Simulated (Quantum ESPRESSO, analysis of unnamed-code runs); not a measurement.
**LiCl (Fm-3m):H_i (+1), modes by finite differences (Quantum ESPRESSO)**

Aim: the highest vibrational modes at H_i in LiCl (Fm-3m), charge +1, from forces under small displacements. Model: a cell of 54 host atoms with 1 H put in.

Method: Quantum ESPRESSO plane-wave DFT, LDA, GBRV 1.5 LDA potentials; relaxation and finite-displacement force constants of a defect supercell, in Quantum ESPRESSO 7.5.

## (1) Set-up

The cell holds 55 atoms: 27 Li, 27 Cl and 1 H. Its edges and angles: a = 10.527 Å, b = 10.527 Å, c = 10.527 Å, α = 60.0°, β = 60.0°, γ = 60.0°. It derives from LiCl. Nearest the centre at fractional (0.417, 0.583, 0.583): H55 at 0.03 Å, Li35 at 1.24 Å, Cl28 at 1.25 Å, Cl34 at 2.75 Å, Cl16 at 2.75 Å, Li47 at 2.76 Å, Li51 at 2.77 Å, Li29 at 2.78 Å. The cell carries charge +1.

The host's cell was relaxed beforehand at this level; the supercell's shortest repeat is 10.5 Å, and it is sampled at the zone centre.

## (2) Relaxation

Harmonic modes want a structure without forces; the start is slightly displaced and has no symmetry.

Input file pw.in:

```
&CONTROL
  calculation = 'relax'
  prefix = 'pwscf'
  outdir = './tmp'
  pseudo_dir = './pseudo'
  tprnfor = .true.
  disk_io = 'low'
  nstep = 90
  forc_conv_thr = 0.00047
  etot_conv_thr = 0.0001
/
&SYSTEM
  ibrav = 0
  nat = 55
  ntyp = 3
  ecutwfc = 45
  ecutrho = 360
  nbnd = 143
  occupations = 'smearing'
  smearing = 'fd'
  degauss = 0.00073499
  tot_charge = 1
  nosym = .true.
/
&ELECTRONS
  conv_thr = 6d-08
  electron_maxstep = 100
  mixing_beta = 0.5
/
&IONS
  ion_dynamics = 'bfgs'
/
ATOMIC_SPECIES
Li     6.9400 li_lda_v1.4.uspp.F.UPF
Cl    35.4500 cl_lda_v1.4.uspp.F.UPF
H      1.0080 h_lda_v1.4.uspp.F.UPF
CELL_PARAMETERS angstrom
   0.0000000000    7.4438478534    7.4438478534
   7.4438478534    0.0000000000    7.4438478534
   7.4438478534    7.4438478534    0.0000000000
ATOMIC_POSITIONS crystal
Li     0.0000235539   -0.0005759655    0.0005784443
Cl     0.1661067491    0.1652283303    0.1663103831
Li     0.0007938083   -0.0017856472    0.3352401751
Cl     0.1681449384    0.1659075533    0.4995088026
Li    -0.0010731689    0.0010142239    0.6658648616
Cl     0.1641506962    0.1682605016    0.8331405947
Li    -0.0012393288    0.3308614061   -0.0013592017
Cl     0.1658998344    0.5013134535    0.1648794841
Li    -0.0028820193    0.3311438632    0.3358386705
Cl     0.1672747201    0.4996202740    0.4992942130
Li     0.0000744206    0.3312871118    0.6656295317
Cl     0.1677368805    0.4973025337    0.8344009224
Li     0.0003358254    0.6651548357    0.0014462970
Cl     0.1669547716    0.8331737543    0.1666011566
Li     0.0026800851    0.6667247287    0.3308066774
Cl     0.1692116019    0.8310289069    0.4991867956
Li     0.0034298256    0.6647728606    0.6672678542
Cl     0.1685311205    0.8326309591    0.8316190362
Li     0.3341445822   -0.0009452870    0.0005648747
Cl     0.5000963340    0.1652088145    0.1694690806
Li     0.3327900883    0.0007997019    0.3329429733
Cl     0.5004148026    0.1658565122    0.4984178544
Li     0.3322481389   -0.0015818290    0.6700595829
Cl     0.4994449705    0.1632067972    0.8351919294
Li     0.3349684735    0.3342311876   -0.0018311817
Cl     0.4986043577    0.5006529299    0.1674029455
Li     0.3346891844    0.3311149748    0.3350475264
Cl     0.5005395385    0.4992170986    0.5001709591
Li     0.3323980264    0.3342454236    0.6653570316
Cl     0.5022798668    0.4990361633    0.8334033153
Li     0.3336886486    0.6656264847    0.0009915305
Cl     0.4995222798    0.8349866197    0.1671335063
Li     0.3332823206    0.6633158015    0.3340829365
Cl     0.5008371925    0.8306827086    0.4985492602
Li     0.3345917356    0.6637322700    0.6699316440
Cl     0.5013323360    0.8329944620    0.8324149042
Li     0.6673446816    0.0007375089   -0.0010929825
Cl     0.8316882519    0.1681521909    0.1662288015
Li     0.6658304738    0.0013597913    0.3320446481
Cl     0.8353713610    0.1650170387    0.4999207711
Li     0.6658616952    0.0005659623    0.6662806646
Cl     0.8345717842    0.1661593695    0.8298149982
Li     0.6679050172    0.3285764467    0.0004676391
Cl     0.8325038788    0.5023991892    0.1657923712
Li     0.6662448713    0.3362722719    0.3306582728
Cl     0.8315384669    0.5012429013    0.5016622638
Li     0.6669521051    0.3352616426    0.6644162116
Cl     0.8330294634    0.4987053088    0.8335340501
Li     0.6672766509    0.6685897863   -0.0031847113
Cl     0.8344752163    0.8322183005    0.1674711996
Li     0.6664727017    0.6657317174    0.3328689991
Cl     0.8326450324    0.8334172660    0.4999321057
Li     0.6689092430    0.6677571599    0.6627982257
Cl     0.8332874556    0.8340589529    0.8312551205
H      0.4135740247    0.5860057857    0.5834959900
K_POINTS gamma
```

On the command line:

```bash
> OMP_NUM_THREADS=1 mpirun -n 4 pw.x -in pw.in > pw.out
```

What it wrote:

```text
[shortened: banners, details of potentials and solvers, and blank lines are left out]
     gamma-point specific algorithms are used
     bravais-lattice index     =            0
     lattice parameter (alat)  =      19.8935  a.u.
     unit-cell volume          =    5566.9723 (a.u.)^3
     number of atoms/cell      =           55
     number of atomic types    =            3
     number of electrons       =       270.00
     number of Kohn-Sham states=          143
     kinetic-energy cutoff     =      45.0000  Ry
     charge density cutoff     =     360.0000  Ry
     scf convergence threshold =      6.0E-08
     mixing beta               =       0.5000
     number of iterations used =            8  plain     mixing
     energy convergence thresh.=      1.0E-04
     force convergence thresh. =      4.7E-04
     Exchange-correlation=  SLA  PZ   NOGX NOGC
                           (   1   1   0   0   0   0   0)
     nstep                     =           90
     crystal axes: (cart. coord. in units of alat)
               a(1) = (   0.000000   0.707107   0.707107 )
               a(2) = (   0.707107   0.000000   0.707107 )
               a(3) = (   0.707107   0.707107   0.000000 )
     PseudoPot. # 1 for Li read from file:
     li_lda_v1.4.uspp.F.UPF
     Pseudo is Ultrasoft, Zval =  3.0
     PseudoPot. # 2 for Cl read from file:
     cl_lda_v1.4.uspp.F.UPF
     Pseudo is Ultrasoft + core correction, Zval =  7.0
[...]
PseudoPot. # 3 for H  read from file:
     h_lda_v1.4.uspp.F.UPF
     Pseudo is Ultrasoft, Zval =  1.0
     atomic species   valence    mass     pseudopotential
     Li                3.00     6.94000     Li( 1.00)
     Cl                7.00    35.45000     Cl( 1.00)
     H                 1.00     1.00800     H ( 1.00)
     No symmetry found
     site n.     atom                  positions (alat units)
         1        Li     tau(   1) = (   0.0000018   0.0004257  -0.0003906  )
         2        Cl     tau(   2) = (   0.2344333   0.2350544   0.2342893  )
         3        Li     tau(   3) = (   0.2357880   0.2376119  -0.0007013  )
         4        Cl     tau(   4) = (   0.4705204   0.4721025   0.2362108  )
[...]
number of k points=     1  Fermi-Dirac smearing, width (Ry)=  0.0007
                       cart. coord. in units 2pi/alat
        k(    1) = (   0.0000000   0.0000000   0.0000000), wk =   2.0000000
     Dense  grid:   320795 G-vectors     FFT dimensions: ( 125, 125, 125)
     Smooth grid:   113597 G-vectors     FFT dimensions: (  90,  90,  90)
     starting charge     258.8294, renormalised to     270.0000
     Self-consistent Calculation
     iteration #  1     ecut=    45.00 Ry     beta= 0.50
     total energy              =   -1293.24279529 Ry
     estimated scf accuracy    <       0.62498436 Ry
     iteration #  2     ecut=    45.00 Ry     beta= 0.50
     total energy              =   -1293.27204259 Ry
     estimated scf accuracy    <       0.10123430 Ry
     iteration #  3     ecut=    45.00 Ry     beta= 0.50
     total energy              =   -1293.28016838 Ry
     estimated scf accuracy    <       0.01140027 Ry
[...]
estimated scf accuracy    <       0.00001196 Ry
     iteration #  7     ecut=    45.00 Ry     beta= 0.50
     total energy              =   -1293.28476851 Ry
     estimated scf accuracy    <       0.00000350 Ry
     iteration #  8     ecut=    45.00 Ry     beta= 0.50
     total energy              =   -1293.28476983 Ry
     estimated scf accuracy    <       0.00000044 Ry
     iteration #  9     ecut=    45.00 Ry     beta= 0.50
     End of self-consistent calculation
          k = 0.0000 0.0000 0.0000 ( 14238 PWs)   bands (ev):
   -41.7402 -40.5875 -40.3718 -40.3633 -40.3074 -40.2850 -39.8058 -39.7906
   -39.7742 -39.7423 -39.7377 -39.7351 -39.7336 -39.7331 -39.7320 -39.7314
   -39.7311 -39.7267 -39.7194 -39.7145 -39.7067 -39.7006 -39.6887 -39.6757
   -39.6697 -39.6544 -39.6321 -15.3283 -11.1845 -10.8413 -10.8403 -10.8002
[...]
the Fermi energy is     3.1191 ev
!    total energy              =   -1293.28477005 Ry
     estimated scf accuracy    <       0.00000006 Ry
     smearing contrib. (-TS)   =       0.00000000 Ry
     internal energy E=F+TS    =   -1293.28477005 Ry
     The total energy is F=E-TS. E is the sum of the following terms:
     one-electron contribution =    -242.97807864 Ry
     hartree contribution      =     191.22749656 Ry
     xc contribution           =    -343.81353014 Ry
     ewald contribution        =    -897.72065784 Ry
     convergence has been achieved in   9 iterations
     Forces acting on atoms (cartesian axes, Ry/au):
     atom    1 type  1   force =     0.00047396   -0.00005299   -0.00028410
     atom    2 type  2   force =     0.00253968    0.00017356    0.00116552
     atom    3 type  1   force =    -0.00429699   -0.00592187   -0.00005052
     atom    4 type  2   force =    -0.00035629   -0.00106630   -0.00088570
[...]
Total force =     0.264564     Total SCF correction =     0.000878
     BFGS Geometry Optimization
     Energy error            =      7.0E-02 Ry
     Gradient error          =      2.1E-01 Ry/Bohr
     number of scf cycles    =   1
     number of bfgs steps    =   0
     energy             new  =   -1293.2847700483 Ry
     new trust radius        =       0.2090369924 bohr
     new conv_thr            =       0.0000000600 Ry
ATOMIC_POSITIONS (crystal)
Li              -0.0000052743       -0.0005673334        0.0006035056
Cl               0.1660640742        0.1653538609        0.1663653961
Li               0.0007342569       -0.0017296871        0.3348787458
Cl               0.1680882197        0.1659013083        0.4994897190
[...]
Self-consistent Calculation
[...]
k = 0.0000 0.0000 0.0000 ( 14238 PWs)   bands (ev):
[...]
the Fermi energy is     3.2667 ev
!    total energy              =   -1293.47849264 Ry
[...]
convergence has been achieved in   6 iterations
     Forces acting on atoms (cartesian axes, Ry/au):
[...]
Total force =     0.001864     Total SCF correction =     0.000017
[...]
number of scf cycles    =  53
     number of bfgs steps    =  52
     energy             old  =   -1293.4784848764 Ry
     energy             new  =   -1293.4784926437 Ry
     CASE: energy            _new < energy            _old
     new trust radius        =       0.0053542564 bohr
[...]
ATOMIC_POSITIONS (crystal)
[...]
Self-consistent Calculation
     iteration #  1     ecut=    45.00 Ry     beta= 0.50
     total energy              =   -1293.47850108 Ry
     estimated scf accuracy    <       0.00000231 Ry
     iteration #  2     ecut=    45.00 Ry     beta= 0.50
     total energy              =   -1293.47850171 Ry
     estimated scf accuracy    <       0.00000024 Ry
     iteration #  3     ecut=    45.00 Ry     beta= 0.50
     total energy              =   -1293.47850191 Ry
     estimated scf accuracy    <       0.00000005 Ry
     iteration #  4     ecut=    45.00 Ry     beta= 0.50
     total energy              =   -1293.47850192 Ry
     estimated scf accuracy    <          5.2E-09 Ry
     iteration #  5     ecut=    45.00 Ry     beta= 0.50
     total energy              =   -1293.47850192 Ry
     estimated scf accuracy    <          6.2E-10 Ry
     iteration #  6     ecut=    45.00 Ry     beta= 0.50
     End of self-consistent calculation
          k = 0.0000 0.0000 0.0000 ( 14238 PWs)   bands (ev):
   -40.0762 -40.0693 -39.9773 -39.9749 -39.9712 -39.9699 -39.8902 -39.8801
   -39.8789 -39.8758 -39.8746 -39.8368 -39.8364 -39.8358 -39.8354 -39.8124
   -39.8115 -39.8105 -39.8099 -39.8097 -39.8094 -39.8088 -39.8079 -39.7939
   -39.7928 -39.7683 -39.7672 -12.3491 -11.3569 -11.1872 -10.7885 -10.7530
[...]
the Fermi energy is     3.2664 ev
!    total energy              =   -1293.47850192 Ry
     estimated scf accuracy    <          5.2E-11 Ry
     smearing contrib. (-TS)   =       0.00000000 Ry
     internal energy E=F+TS    =   -1293.47850192 Ry
     The total energy is F=E-TS. E is the sum of the following terms:
     one-electron contribution =    -244.16800347 Ry
     hartree contribution      =     192.05470240 Ry
     xc contribution           =    -343.85435032 Ry
     ewald contribution        =    -897.51085053 Ry
     convergence has been achieved in   6 iterations
     Forces acting on atoms (cartesian axes, Ry/au):
     atom    1 type  1   force =    -0.00037809    0.00019055    0.00005807
     atom    2 type  2   force =     0.00008332   -0.00005010    0.00007516
     atom    3 type  1   force =    -0.00000313   -0.00003911   -0.00000734
     atom    4 type  2   force =     0.00011116    0.00004520    0.00000234
[...]
Total force =     0.001694     Total SCF correction =     0.000012
     Energy error            =      9.3E-06 Ry
     Gradient error          =      4.2E-04 Ry/Bohr
     bfgs converged in  54 scf cycles and  53 bfgs steps
     (criteria: energy <  1.0E-04 Ry, force <  4.7E-04 Ry/Bohr)
     End of BFGS Geometry Optimization
     Final energy             =   -1293.4785019238 Ry
Begin final coordinates
ATOMIC_POSITIONS (crystal)
Li              -0.0011196842        0.0007213374        0.0012893380
Cl               0.1672542260        0.1601368158        0.1721399117
Li              -0.0077257760        0.0074474655        0.3236061685
Cl               0.1672878505        0.1601121253        0.5027550532
[...]
End final coordinates
   JOB DONE.
```

The job ended after 26 min (4 MPI ranks of Arm Neoverse V1, shared host; peak memory 1.8 GiB).

Step by step (22 of 54):

| step | energy less that of the first step (eV) |
| --- | --- |
| 0 | 0.0000 |
| 3 | -1.7293 |
| 5 | -1.9435 |
| 8 | -2.0478 |
| 10 | -2.0701 |
| 13 | -2.1152 |
| 15 | -2.1582 |
| 18 | -2.3016 |
| 20 | -2.3959 |
| 23 | -2.5170 |
| 25 | -2.5649 |
| 28 | -2.6105 |
| 30 | -2.6173 |
| 33 | -2.6234 |
| 35 | -2.6273 |
| 38 | -2.6303 |
| 40 | -2.6315 |
| 43 | -2.6332 |
| 45 | -2.6342 |
| 48 | -2.6350 |
| 50 | -2.6355 |
| 53 | -2.6359 |

The atoms that moved most (Å):

| atom | dx | dy | dz | length |
| --- | --- | --- | --- | --- |
| H55 | -0.039 | -1.187 | -0.005 | 1.188 |
| Li35 | 0.273 | 0.258 | 0.016 | 0.376 |
| Li33 | -0.258 | -0.265 | 0.027 | 0.371 |
| Cl16 | -0.137 | 0.163 | -0.007 | 0.213 |
| Cl28 | 0.135 | -0.121 | -0.006 | 0.181 |
| Li47 | 0.014 | 0.176 | -0.018 | 0.178 |
| Li45 | -0.152 | 0.022 | -0.020 | 0.155 |
| Li5 | 0.145 | 0.047 | -0.002 | 0.152 |

First to last step the energy falls by 2.636 eV; the largest move, 1.19 Å, is that of H55.

## (3) Displaced atoms

Forces at +u and −u give one row of force constants by a central difference; the threshold is tighter, since small differences of forces are read.

5 atoms, the light atom and those nearest to it (Cl16, Cl28, Li33, Li35 and H55) are moved by ±0.015 Å along x, y and z, one at a time: 30 runs. The first:

Input file pw.in:

```
&CONTROL
  calculation = 'scf'
  prefix = 'pwscf'
  outdir = './tmp'
  pseudo_dir = './pseudo'
  tprnfor = .true.
  disk_io = 'low'
/
&SYSTEM
  ibrav = 0
  nat = 55
  ntyp = 3
  ecutwfc = 45
  ecutrho = 360
  nbnd = 143
  occupations = 'smearing'
  smearing = 'fd'
  degauss = 0.00073499
  tot_charge = 1
  nosym = .true.
/
&ELECTRONS
  conv_thr = 1d-09
  electron_maxstep = 100
  mixing_beta = 0.5
  startingpot = 'file'
  startingwfc = 'file'
/
ATOMIC_SPECIES
Li     6.9400 li_lda_v1.4.uspp.F.UPF
Cl    35.4500 cl_lda_v1.4.uspp.F.UPF
H      1.0080 h_lda_v1.4.uspp.F.UPF
CELL_PARAMETERS angstrom
   0.0000000000    7.4438478534    7.4438478534
   7.4438478534    0.0000000000    7.4438478534
   7.4438478534    7.4438478534    0.0000000000
ATOMIC_POSITIONS crystal
Li    -0.0011196842    0.0007213374    0.0012893380
Cl     0.1672542260    0.1601368158    0.1721399117
[... 9 atom lines left out ...]
Cl     0.1699108639    0.4990489018    0.8358745999
[... 3 atom lines left out ...]
Cl     0.1878398466    0.8114135469    0.5024551662
[... 11 atom lines left out ...]
Cl     0.4829822841    0.5160098959    0.5014574487
[... 5 atom lines left out ...]
Cl     0.5006635179    0.8298031669    0.5049531527
Li     0.3346628916    0.6657913468    0.7045287550
[... 19 atom lines left out ...]
H      0.3360823912    0.6627836907    0.5014619027
K_POINTS gamma
```

What it wrote:

```text
[shortened: banners, details of potentials and solvers, and blank lines are left out]
[banner, memory and clock lines left out]
     gamma-point specific algorithms are used
     bravais-lattice index     =            0
     lattice parameter (alat)  =      19.8935  a.u.
     unit-cell volume          =    5566.9723 (a.u.)^3
     number of atoms/cell      =           55
     number of atomic types    =            3
     number of electrons       =       270.00
     number of Kohn-Sham states=          143
     kinetic-energy cutoff     =      45.0000  Ry
     charge density cutoff     =     360.0000  Ry
     scf convergence threshold =      1.0E-09
     mixing beta               =       0.5000
     number of iterations used =            8  plain     mixing
     Exchange-correlation=  SLA  PZ   NOGX NOGC
                           (   1   1   0   0   0   0   0)
     crystal axes: (cart. coord. in units of alat)
               a(1) = (   0.000000   0.707107   0.707107 )
[...]
The initial density is read from file :
     ./tmp/pwscf.save/charge-density
     Self-consistent Calculation
     iteration #  1     ecut=    45.00 Ry     beta= 0.50
     total energy              =   -1293.47405972 Ry
     estimated scf accuracy    <       0.01632695 Ry
     iteration #  2     ecut=    45.00 Ry     beta= 0.50
[...]
total energy              =   -1293.47845788 Ry
     estimated scf accuracy    <          1.6E-09 Ry
     iteration # 10     ecut=    45.00 Ry     beta= 0.50
[...]
k = 0.0000 0.0000 0.0000 ( 14238 PWs)   bands (ev):
   -40.0825 -40.0672 -39.9802 -39.9777 -39.9660 -39.9651 -39.8900 -39.8829
[...]
the Fermi energy is     3.2658 ev
!    total energy              =   -1293.47845788 Ry
     estimated scf accuracy    <          2.4E-10 Ry
[...]
convergence has been achieved in  10 iterations
     Forces acting on atoms (cartesian axes, Ry/au):
     atom    1 type  1   force =    -0.00041578    0.00018182    0.00005776
[...]
Total force =     0.004912     Total SCF correction =     0.000058
```

Elapsed: 35 s, on 4 MPI ranks; peak memory 1.6 GiB.

Force on H55 when it is itself moved (eV/Å):

| move | Fx | Fy | Fz |
| --- | --- | --- | --- |
| −x | 0.0686 | -0.0107 | 0.0017 |
| +x | -0.0563 | 0.0124 | 0.0017 |
| −y | -0.0053 | 0.0632 | 0.0017 |
| +y | 0.0177 | -0.0615 | 0.0017 |
| −z | 0.0061 | 0.0009 | 0.0273 |
| +z | 0.0061 | 0.0009 | -0.0239 |

The 30 runs took 16 min together.

## (4) The modes

The force constants among the moved atoms are symmetrised, corrected on the diagonal by the sum over all atoms, weighted by the masses and diagonalised.

Frequencies (cm⁻¹): 80, 119, 129, 131, 132, 221, 223, 320, 336, 341, 346, 367, 685, 968, 1170.

The highest, neighbours within 1.3 cm⁻¹ together:

| mode (cm⁻¹) | modes | mostly on | share |
| --- | --- | --- | --- |
| 1170 | 1 | H55 | 0.97 |
| 968 | 1 | H55 | 0.97 |
| 685 | 1 | H55 | 0.98 |
| 367 | 1 | 2 Li atoms | 0.99 |
| 346 | 1 | 2 Cl atoms | 0.97 |
| 341 | 1 | 2 Li atoms | 1.00 |
| 336 | 1 | 2 Li atoms | 0.96 |
| 320 | 1 | 2 Li atoms | 0.97 |

With one mass changed (modes that lie mostly on that atom and can be followed):

| atom | new mass (u) | mode (cm⁻¹) | with the new mass (cm⁻¹) | old over new |
| --- | --- | --- | --- | --- |
| H55 | 2.014 | 1170 | 840 | 1.393 |
| H55 | 2.014 | 968 | 694 | 1.394 |
| H55 | 2.014 | 685 | 490 | 1.398 |

## (5) What came out

| Quantity | Value |
| --- | --- |
| atoms displaced | 5 |
| highest modes | 1170, 968, 685, 367 cm⁻¹ |
| highest mode lies on | H55, share 0.97 |

**Reading.** The highest mode lies at 1170 cm⁻¹, with a share of 0.97 on H55. In the relaxed cell the nearest neighbours of H55 are Cl28 at 1.55 Å, Cl16 at 1.55 Å and Li33 at 2.14 Å. A mass of 2.01 u on H55 moves the 1170 cm⁻¹ mode to 840 cm⁻¹, a ratio of 1.393 against 1.414 for the atom alone on a fixed wall. The host's spectrum isn't part of this session; modes inside it are discrete here only because the other atoms are held. The runs told in this session's steps took 41 min of wall time together, on 4 MPI ranks. Limits: harmonic modes at zero temperature, one cell at the zone centre, and LDA's own bond lengths, which move frequencies by a few per cent; hydrogen in a bridge or a short hydrogen bond is strongly anharmonic, and modes on the outer displaced atoms depend on the cut.

[Logs are printed without paths, hosts, clocks, repeated set-up lines and the standing remarks that a program may print on its own settings, such as how far it seeks lower states.]

[Hosts, paths, dates, database ids (printed as entryN), source tags and the programs' standing remarks are cut or masked in the printed files.]
